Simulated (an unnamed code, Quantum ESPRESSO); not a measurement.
# Hf (Hafnium): heat capacity C_V against temperature, fitted and tested on a withheld row

System: Hf (Hafnium), 2 Hf in the cell, space group P6_3/mmc. Cell as run: a = 3.199, b = 3.199, c = 5.059 Å, angles 90.0, 90.0, 120.0°, 2 atoms.

Method: DFT PBE, scalar-relativistic, plane waves, PseudoDojo norm-conserving pseudopotentials (Quantum ESPRESSO 7.5). Settings shared by all rows: cutoff 50 Ry, 15×15×8 k-mesh, Marzari-Vanderbilt occupations, smearing width 0.02 Ry, 3×3×2 q-mesh, acoustic sum rule “crystal”, DOS mesh 16×16×9. λ is 0.49 by Gaussian broadening on the dense mesh and 0.38 by the unnamed code's sums without a broadening; neither is converged in the meshes. These are harmonic frequencies at zero temperature: anharmonic shifts and linewidths and thermal expansion are left out. Spin-orbit coupling is left out, which can matter for the heavy elements here. The relaxation ran at 50 Ry, under the 58 Ry recommended for these files; the stress of so short a basis can leave the cell about one per cent too small. The cutoff lies under the value recommended for these files.

Harmonic thermodynamic functions per atom, summed over the density of states scaled to three modes an atom; melting is ignored.

Results; the value marked ? is withheld:

```csv
temperature (K),heat capacity C_V (J/mol-atom/K)
0,0.00
50,12.84
100,20.67
200,23.76
300,24.40
400,24.64
500,?
600,24.81
700,24.84
800,24.87
900,24.88
1000,24.89
```

What heat capacity C_V should the row at temperature = 500 K hold? Fit a suitable law to the other rows.

**Law.** At high temperature the harmonic heat capacity approaches 3R as C_V = 3R (1 − Θ²/20T² + b/T⁴), a parabola in 1/T², with Θ the second-moment Debye temperature. Only rows above 0.85 × 3R are used. In symbols, C_V = c0 + c1 w + c2 w², w = 10⁴/T², with heat capacity C_V in J/mol-atom/K.

**Fit.** Least squares on 8 rows gives c0 = 24.9433, c1 = -4.9605 and c2 = 0.90336.

```csv
temperature (K),w,computed,fit,computed − fit
200,0.25,23.76,23.760,0.000
300,0.11111,24.40,24.403,-0.003
400,0.0625,24.64,24.637,0.003
600,0.027778,24.81,24.806,0.004
700,0.020408,24.84,24.842,-0.002
800,0.015625,24.87,24.866,0.004
900,0.012346,24.88,24.882,-0.002
1000,0.01,24.89,24.894,-0.004
```

The intercept, 24.94, stands against 3R = 24.94 J/(mol K). From the linear term, Θ = √(−20 × 10⁴ c1 / c0) = 199 K.

**Prediction.** At temperature = 500 K, w = 0.04, so the law predicts 24.746 J/mol-atom/K. The computed value is 24.75 J/mol-atom/K, within one unit of its last digit of the prediction. The row lies between fitted rows, so this is an interpolation. The miss is of the size of the rounding of the printed values.

Measured cost of this study's runs, whether or not they are used above (PBE, Hf, 2 atoms, k-mesh 15×15×8, cutoff 50 Ry, q-mesh 3×3×2), on shared hosts:

| program | run | hardware | wall time |
| --- | --- | --- | --- |
| Quantum ESPRESSO's ph.x | phonons by linear response | 8 MPI ranks of Intel Xeon at 2.70GHz | 47 min |
| Quantum ESPRESSO's matdyn.x | phonon density of states, Eliashberg function | 1 thread of Intel Xeon at 2.70GHz | 22 s |

Each time is that of one step. Some steps read the files of earlier runs, which need not all be listed here.

[Host names and launcher messages were left out of these logs when they were recorded.]

[Logs are printed without paths, hosts, clocks, repeated set-up lines and the standing remarks that a program may print on its own settings, such as how far it seeks lower states.]

[Hosts, paths, dates, database ids (printed as entryN), source tags and the programs' standing remarks are cut or masked in the printed files.]
